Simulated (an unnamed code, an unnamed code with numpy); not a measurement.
## BN: gap against V/V0, fitted and tested on a withheld row

System: BN, 1 B and 1 N in the cell, space group Fmm2. Cell as run: a = 4.097, b = 2.499, c = 3.697 Å, angles 80.3, 37.0, 62.8°, 2 atoms. From the study “BN: band edges against volume”.

Method: DFT r2SCAN, scalar-relativistic, plane waves, PAW; PAW set soft_1 (unnamed code). Settings shared by all rows: cutoff 600 eV, 8×8×8 k-mesh. A parabola through the 5 volumes nearest rest with the conduction minimum at T gives dE_g/dlnV = 4.73 eV at V/V0 = 1, and the pressures give a bulk modulus of 20 GPa there, so the gap moves by -243 meV/GPa. Semilocal functionals usually give gaps that are too small, and light masses that are too light along with them.

Results; the value marked ? is withheld:

```csv
V/V0,gap (eV)
0.88,3.5397
0.91,3.7402
0.94,3.9224
0.96,4.0340
0.98,?
1,4.2364
1.02,4.3279
1.04,4.4136
1.06,4.4932
```

**Question.** Choose a law, fit it, and give the withheld gap (V/V0 = 0.98).

**Law.** While the same band edges bound the gap, it moves smoothly with the deformation; a parabola in u = ln(V/0.98) holds the slope and its change. In symbols, E_g = c0 + c1 u + c2 u², with gap in eV.

**Fit.** Least squares on 8 rows gives c0 = 4.13864, c1 = 4.95923 and c2 = -5.6227.

```csv
V/V0,u,computed,fit,computed − fit
0.88,-0.10763,3.5397,3.53974,-0.00004
0.91,-0.074108,3.7402,3.74024,-0.00004
0.94,-0.041673,3.9224,3.92221,0.00019
0.96,-0.020619,4.0340,4.03399,0.00001
1,0.020203,4.2364,4.23653,-0.00013
1.02,0.040005,4.3279,4.32804,-0.00014
1.04,0.059423,4.4136,4.41348,0.00012
1.06,0.078472,4.4932,4.49318,0.00002
```

The slope at u = 0 is 4.96 eV per unit of ln V, the volume deformation potential of the gap.

**Prediction.** At V/V0 = 0.98, u = 0, so the law predicts 4.13864 eV. The computed value is 4.1385 eV, 0.00014 below the prediction (under 0.1 % of it). The row lies between fitted rows, so this is an interpolation. The miss is 1.3 times the rms residual of the fit, 0.00011.

Measured cost of this study's runs, whether or not they are used above (unnamed code, r2SCAN, BN, 2 atoms, k-mesh 8×8×8, cutoff 600 eV), all on 4 threads of Arm Neoverse V1, shared host:

| run | dense mesh | runs | wall time |
| --- | --- | --- | --- |
| SCF | – | 1 | 2.4 s |
| cell relaxation | – | 11 | 4.7 to 15 s each |
| SCF, dense-mesh levels and bands, from a saved state | 8×8×8 | 9 | 2.8 to 3.4 s each |
| SCF and states at listed k-points, from a saved state | – | 24 | 1.8 to 4 s each |

Each time is that of one step. Some steps read the files of earlier runs, which need not all be listed here.

[Launcher and loader lines and one remark on files are left out of these logs.]

[Logs are printed without paths, hosts, clocks, repeated set-up lines and the standing remarks that a program may print on its own settings, such as how far it seeks lower states.]

[Hosts, paths, dates, database ids (printed as entryN), source tags and the programs' standing remarks are cut or masked in the printed files.]
